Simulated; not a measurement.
**MoS2 (P-3m1): cost and accuracy of phonon frequencies**

Wanted: the same phonon run on MoS2 (P-3m1) at several levels of theory.

Method: DFT PBEsol, scalar-relativistic, plane waves, PAW, in the first sound run; inputs show where later runs differ.

Report form: the programs' logs are mostly left out.

## 1. The structure

Symmetry: P-3m1, No. 164, trigonal system. Conventional cell: a = 3.227 Å, b = 3.227 Å, c = 6.312 Å, α = 90.00°, β = 90.00°, γ = 120.00°. Mo has 6 S at 2.42 Å nearest. S has 3 Mo at 2.42 Å nearest. Farther neighbours and most contacts between anions are not listed.

## 2. Bringing the structure to rest

Harmonic phonons are second derivatives at a point where the forces vanish, and they are wanted at zero stress, so atoms and cell are relaxed first.

File input.yaml:

```yaml
crystal:
  lattice:
    - [3.2274645616, 0.0, 0.0]
    - [-1.6137322808, 2.7950663001, 0.0]
    - [0.0, 0.0, 6.31247342]
  atoms:
    - { symbol: Mo, position: [0.0, 0.0, 0.5] }
    - { symbol: S, position: [0.33333333, 0.66666667, 0.25531932] }
    - { symbol: S, position: [0.66666667, 0.33333333, 0.74468068] }
kpoints:
  mp_grid: { grid: [15, 15, 8] }
hamiltonian:
  xc: pbesol
scf:
  occupations: { method: gaussian, width: 0.1 }
output:
  forces: true
  stress: true
  eigenvalues: true
  write_density: true
  write_potential: true
  elf: true
  volumetric_format: npy
relax:
  adjacent_minimum: "off"
  f_tol: 0.005
  max_steps: 80
  cell: { stress_tol: 0.05 }
```

Run with:

```
> dft run input.yaml --threads 8 --pin off --max-ram 16384MiB --backend cpu --events-out ev --progress --plain --runs-dir out
```

It took 22 s on 8 threads of Arm Neoverse N1, shared host; peak memory 0.53 GiB; 2.7 min of CPU time.

Step by step:

| step | energy less that of the first step (eV) | largest force component (eV/Å) | pressure (GPa) | volume (Å³) |
| --- | --- | --- | --- | --- |
| 1 | 0.0000 | 0.0060 | -3.36 | 56.94 |
| 2 | -0.0365 | 0.1076 | 1.80 | 50.93 |
| 3 | -0.0516 | 0.0242 | -0.40 | 53.38 |
| 4 | -0.0528 | 0.0007 | -0.10 | 52.81 |
| 5 | -0.0527 | 0.0825 | 0.51 | 52.50 |
| 6 | -0.0530 | 0.0001 | -0.06 | 52.67 |
| 7 | -0.0532 | 0.0019 | 0.03 | 52.30 |
| 8* | -0.0528 | 0.0020 | 0.03 | 52.30 |

Relaxation steps marked * repeat the geometry before them on a plane-wave basis chosen anew for their cell, so energy and pressure can jump there. Relaxation step 5 was tried and not accepted.

The run keeps the 12 symmetry operations that it works with, so distortions that break them were not tested.

| conventional cell, symmetrised | before | after | change |
| --- | --- | --- | --- |
| a (Å) | 3.227 | 3.141 | -2.7 % |
| b (Å) | 3.227 | 3.141 | -2.7 % |
| c (Å) | 6.312 | 6.122 | -3.0 % |
| volume (Å³/atom) | 18.98 | 17.43 | -8.2 % |

The atoms that moved most (Å, as changes of fractional coordinates times the final cell):

| atom | dx | dy | dz | length |
| --- | --- | --- | --- | --- |
| S2 | 0.000 | 0.000 | -0.088 | 0.088 |
| S3 | 0.000 | 0.000 | 0.088 | 0.088 |

The relaxed structure:

```cif
data_structure
_symmetry_space_group_name_H-M 'P 1'
_symmetry_Int_Tables_number 1
_cell_length_a 3.1408
_cell_length_b 3.1408
_cell_length_c 6.1218
_cell_angle_alpha 90.000
_cell_angle_beta 90.000
_cell_angle_gamma 120.000
_cell_volume 52.30
loop_
_atom_site_label
_atom_site_type_symbol
_atom_site_fract_x
_atom_site_fract_y
_atom_site_fract_z
_atom_site_occupancy
Mo1 Mo 0.00000 0.00000 0.50000 1
S2 S 0.33333 0.66667 0.24091 1
S3 S 0.66667 0.33333 0.75909 1
```

Numbers from this step:

```yaml
pressure: 0.02976 GPa
volume_per_atom: 17.43 Å³
gap_on_the_k_mesh: 0 eV
```

ELF in the ac plane at fractional y = 0.333, with atoms of S within 0.2 Å of it. It is the smooth field of the valence electrons, not physical close to the nuclei.

Ten even steps from '0' (0.01) to '9' (0.93), each cell a mean:
```
1000001467888642
3100025799999986
5200147999999998
6310258998888998
7411368885224788
7422368872001688
7422368874113788
5322357887667887
3211235678777775
2222222456666643
2233321234444322
2333321122332221
2233221122222211
2222222221111122
3333333221111123
5666654321001134
7788776421000135
7888876421000136
7888876420000135
7888875310000125
6788764210000014
3566542100000001
1233210000000000
0000000012332100
```
Columns run along a (3.1 Å), rows up along c (6.1 Å). Atoms in or near the plane, at fractional coordinates: S at (0.67, 0.76).

Electrostatic potential energy in the ac plane at fractional y = 0.333, with atoms of S within 0.2 Å of it. With pseudopotentials it is smooth inside the atoms' cores, unlike the true potential.

Values in eV, 24 rows by 16 columns, each cell a mean:
```
 15  16  16  16  16  16  15  15  14  14  13  13  13  14  15  15
 15  15  16  16  15  15  14  13  11   8   7   6   8  10  12  14
 13  15  15  15  15  14  12   8   2  -6 -11 -11  -8  -1   6  11
 11  14  15  15  14  12   8  -1 -15 -24 -25 -25 -26 -19  -6   6
  9  13  14  14  13  10   4 -12 -26 -26 -21 -20 -25 -27 -17   0
  8  12  13  14  13  10   2 -15 -27 -25 -17 -16 -22 -27 -21  -2
  8  11  13  13  12  10   4 -10 -25 -27 -24 -23 -26 -27 -16   0
  9  10  10  10  10   9   7   0 -12 -22 -24 -25 -23 -16  -3   5
  8   7   7   7   7   8   8   6   2  -4  -8  -9  -6   0   5   7
  5   3   1   1   2   5   7   8   8   7   6   6   7   8   8   7
  1  -4  -7  -8  -5   0   5   8  10  11  11  11  11  10   8   5
 -1  -7 -11 -11  -8  -2   4   8  10  11  12  12  12  10   8   4
  0  -5  -9  -9  -6  -1   5   8  10  12  13  13  12  11   9   5
  4   0  -2  -3   0   3   7   9  11  13  13  13  13  12  10   8
  8   5   4   4   5   7   9  11  12  13  14  14  13  13  11  10
  9   7   5   5   6   8  10  12  13  14  14  14  14  13  12  11
  9   6   4   3   5   7  10  12  13  14  15  15  14  14  13  11
  8   5   2   1   3   6   9  12  13  14  15  15  14  14  13  11
  9   6   3   2   4   7  10  12  14  14  15  15  15  14  13  11
 10   8   7   6   7   9  11  13  14  15  15  15  15  14  14  12
 13  12  11  11  11  12  13  14  15  15  15  15  15  15  15  14
 14  14  14  14  14  14  15  15  15  16  16  16  16  16  15  15
 15  15  15  15  15  15  15  16  16  16  16  16  16  16  16  15
 16  16  16  16  16  16  16  16  15  15  15  15  15  15  16  16
```
Columns run along a (3.1 Å; values clipped at the 3rd and 97th percentile), rows up along c (6.1 Å). Atoms in or near the plane, at fractional coordinates: S at (0.67, 0.76).

Valence density in the ac plane at fractional y = 0.333, with atoms of S within 0.2 Å of it. It is the smooth field of the valence electrons, not physical close to the nuclei.

Ten even steps from '_' (0.0 e/Å³) to '@' (1.1 e/Å³), each cell a mean:
```
________________............____
______________..::--====--::....
..__________..--++##%%%%##++--::
::..______..--++%%@@@@@@@@@@**==
--..____..::==##@@%%++==##@@%%++
--::......--++%%@@**::..++@@@@**
--::....::--++%%@@%%++++##@@%%**
--::::..::--==**%%@@@@@@@@@@##++
--::::::::----==**########**++==
----====----------==========----
==++**##++==--::::::::::::::::--
==**%%%%**==--::............::--
==**####**==--::..............::
--==++++==--::......______....::
--========--::....________....::
--==++++==--::....________....::
--==++++++==--....________....::
--==++**++==::....__________..::
--==++++==--::..____________..::
::--------::....______________..
....::::::....__________________
____....________________________
________________________________
________________________________
```
Columns run along a (3.1 Å), rows up along c (6.1 Å). Atoms in or near the plane, at fractional coordinates: S at (0.67, 0.76).

In this step the volume went from 18.98 to 17.43 Å³/atom.

## 3. Bringing the structure to rest

The relaxation is repeated from its end on the same settings, as a check that it has come to rest.

input.yaml, the sections that differ from step 2:

```yaml
crystal:
  lattice:
    - [3.1407518647, 0.0, 0.0]
    - [-1.5703759324, 2.7199709018, 0.0]
    - [0.0, 0.0, 6.1218400302]
  atoms:
    - { symbol: Mo, position: [0.0, 0.0, 0.5] }
    - { symbol: S, position: [0.3333333333, 0.6666666667, 0.2409132531] }
    - { symbol: S, position: [0.6666666667, 0.3333333333, 0.7590867469] }
# kpoints, hamiltonian, scf, output, relax: as in step 2
```

Run time: 5.9 s. Hardware: 8 threads; peak memory 0.51 GiB.

Little changed from the start: no atom moved by 0.005 Å and no cell edge by 0.1 %.

In this step the volume went from 17.43 to 17.43 Å³/atom.

## 4. Relaxing to small forces for the phonons

Phonons need a cell at rest on their own settings, so the relaxation is repeated with tight tolerances on forces and stress, using the mesh and the filling of the phonon run that follows.

input.yaml, the sections that differ from step 3:

```yaml
scf:
  occupations: { method: methfessel_paxton, width: 0.2 }
output:
  forces: true
  stress: true
  eigenvalues: true
relax:
  adjacent_minimum: "off"
  f_tol: 0.001
  max_steps: 60
  cell: { stress_tol: 0.01 }
# crystal, kpoints, hamiltonian: as in step 3
```

The job ended after 11 s (8 threads; peak memory 0.51 GiB; 80 s of CPU time).

Little changed from the start: no atom moved by 0.005 Å and no cell edge by 0.1 %.

Numbers from this step:

```yaml
pressure: -0.001665 GPa
volume_per_atom: 17.42 Å³
```

The largest force component left is 0.0036 meV/Å and the pressure is -0.002 GPa, within the tolerances set. The cell now holds 17.42 Å³/atom.

## 5. Phonons at this level, cutoff 420 eV, level PBEsol, PAW

Phonons at the base level, against which the other rungs are read.

input.yaml, the sections that differ from step 4:

```yaml
crystal:
  lattice:
    - [3.1409347774, 0.0, 0.0]
    - [-1.5704673887, 2.7201293089, 0.0]
    - [0.0, 0.0, 6.1182049722]
  atoms:
    - { symbol: Mo, position: [0.0, 0.0, 0.5] }
    - { symbol: S, position: [0.3333333333, 0.6666666667, 0.2407623372] }
    - { symbol: S, position: [0.6666666667, 0.3333333333, 0.7592376628] }
output:
  eigenvalues: true
phonons:
  method: dfpt
# kpoints, hamiltonian, scf: as in step 4
# relax: removed
```

Wall time 50 s (8 threads); peak memory 1.5 GiB.

This step gave:

* sum-rule residual before enforcement: 1.42e-5 eV/Å²
* point group: -3m
* highest optical mode at the zone centre (no LO-TO term): 398.2 cm⁻¹
* lowest optical zone-centre mode: 221.5 cm⁻¹

Patterns of degenerate modes are one choice out of their space. The modes at Γ (shares of kinetic energy by element, %):

| mode | frequency (cm⁻¹) | symmetry | Mo % | S % |
| --- | --- | --- | --- | --- |
| 1 | 0.0 | acoustic | 60 | 40 |
| 2 | 0.0 | acoustic | 60 | 40 |
| 3 | 0.0 | acoustic | 60 | 40 |
| 4 | 221.5 | Eu | 40 | 60 |
| 5 | 221.5 | Eu | 40 | 60 |
| 6 | 266.0 | Eg | 0 | 100 |
| 7 | 266.0 | Eg | 0 | 100 |
| 8 | 372.9 | A1g | 0 | 100 |
| 9 | 398.2 | A2u | 40 | 60 |

Displacements in mode 5 (221.5 cm⁻¹), the largest set to 1:
```
Mo1 -0.01  0.67  0.00
S2   0.01 -1.00  0.00
S3   0.01 -1.00  0.00
```

Displacements in mode 9 (398.2 cm⁻¹), the largest set to 1:
```
Mo1  0.00  0.00  0.67
S2   0.00  0.00 -1.00
S3   0.00  0.00 -1.00
```

Acoustic zeros apart, the lowest mode solved is real, 221 cm⁻¹.

## 6. Relaxation at the next level, cutoff 420 eV, level LDA, PAW

LDA is the simplest rung. It overbinds, so a smaller cell is to be expected. The cell is relaxed at this level first, starting from the base cell; the level goes from PBEsol, PAW to LDA, PAW.

This step: DFT LDA, scalar-relativistic, plane waves, PAW.

Changes to input.yaml since step 5:

```diff
@@ -12,3 +12,3 @@
 hamiltonian:
-  xc: pbesol
+  xc: lda
 scf:
@@ -16,4 +16,9 @@
 output:
+  forces: true
+  stress: true
   eigenvalues: true
-phonons:
-  method: dfpt
+relax:
+  adjacent_minimum: "off"
+  f_tol: 0.001
+  max_steps: 60
+  cell: { stress_tol: 0.01 }
```

It took 19 s on 8 threads; peak memory 0.51 GiB.

Relaxation path:

| step | energy less that of the first step (eV) | largest force component (eV/Å) | pressure (GPa) | volume (Å³) |
| --- | --- | --- | --- | --- |
| 1 | 0.0000 | 0.1674 | -2.78 | 52.27 |
| 2 | -0.0086 | 0.0587 | 1.47 | 48.99 |
| 3 | -0.0156 | 0.0233 | -0.11 | 50.17 |
| 4 | -0.0174 | 0.0135 | -0.11 | 49.95 |
| 5 | -0.0193 | 0.0121 | 0.14 | 49.20 |
| 6 | -0.0194 | 0.0005 | -0.01 | 49.39 |
| 7 | -0.0194 | 0.0001 | 0.00 | 49.36 |
| 8* | -0.0192 | 0.0001 | 0.00 | 49.36 |

Relaxation steps marked * repeat the geometry before them on a plane-wave basis chosen anew for their cell, so energy and pressure can jump there.

The run keeps the 12 symmetry operations that it works with, so distortions that break them were not tested.

| conventional cell, symmetrised | before | after | change |
| --- | --- | --- | --- |
| a (Å) | 3.141 | 3.143 | +0.1 % |
| b (Å) | 3.141 | 3.143 | +0.1 % |
| c (Å) | 6.118 | 5.770 | -5.7 % |
| volume (Å³/atom) | 17.42 | 16.45 | -5.6 % |

The atoms that moved most (Å, as changes of fractional coordinates times the final cell):

| atom | dx | dy | dz | length |
| --- | --- | --- | --- | --- |
| S3 | 0.000 | 0.000 | 0.070 | 0.070 |
| S2 | 0.000 | 0.000 | -0.070 | 0.070 |

Final coordinates:

```cif
data_structure
_symmetry_space_group_name_H-M 'P 1'
_symmetry_Int_Tables_number 1
_cell_length_a 3.1428
_cell_length_b 3.1428
_cell_length_c 5.7701
_cell_angle_alpha 90.000
_cell_angle_beta 90.000
_cell_angle_gamma 120.000
_cell_volume 49.36
loop_
_atom_site_label
_atom_site_type_symbol
_atom_site_fract_x
_atom_site_fract_y
_atom_site_fract_z
_atom_site_occupancy
Mo1 Mo 0.00000 0.00000 0.50000 1
S2 S 0.33333 0.66667 0.22865 1
S3 S 0.66667 0.33333 0.77135 1
```

This step gave:

```yaml
pressure: -0.004137 GPa
volume_per_atom: 16.45 Å³
```

The volume is 16.45 Å³/atom, -5.6 % against the base level.

The cell shrank by 5.6 % in volume. First to last step the energy falls by 0.019 eV, across changes of basis; the largest move, 0.07 Å, is that of S3 and 1 other atom alike.

## 7. Phonons at this level, cutoff 420 eV, level LDA, PAW

Phonons at this level's own cell.

input.yaml, the sections that differ from step 6:

```yaml
crystal:
  lattice:
    - [3.1428017866, 0.0, 0.0]
    - [-1.5714008933, 2.7217461862, 0.0]
    - [0.0, 0.0, 5.7700523942]
  atoms:
    - { symbol: Mo, position: [0.0, 0.0, 0.5] }
    - { symbol: S, position: [0.3333333333, 0.6666666667, 0.2286457167] }
    - { symbol: S, position: [0.6666666667, 0.3333333333, 0.7713542833] }
output:
  eigenvalues: true
phonons:
  method: dfpt
# kpoints, hamiltonian, scf: as in step 6
# relax: removed
```

The job ended after 44 s (8 threads; peak memory 1.4 GiB; 5.1 min of CPU time).

The highest optical mode at the zone centre (no LO-TO term) is 400.6 cm⁻¹, +2.4 cm⁻¹ against the base run, at a volume -5.6 % from the base. Acoustic zeros apart, the lowest mode solved is real, 221 cm⁻¹.

(Continued in part 2 of 2.)

[Logs are printed without paths, hosts, clocks, repeated set-up lines and the standing remarks that a program may print on its own settings, such as how far it seeks lower states.]

[Hosts, paths, dates, database ids (printed as entryN), source tags and the programs' standing remarks are cut or masked in the printed files.]
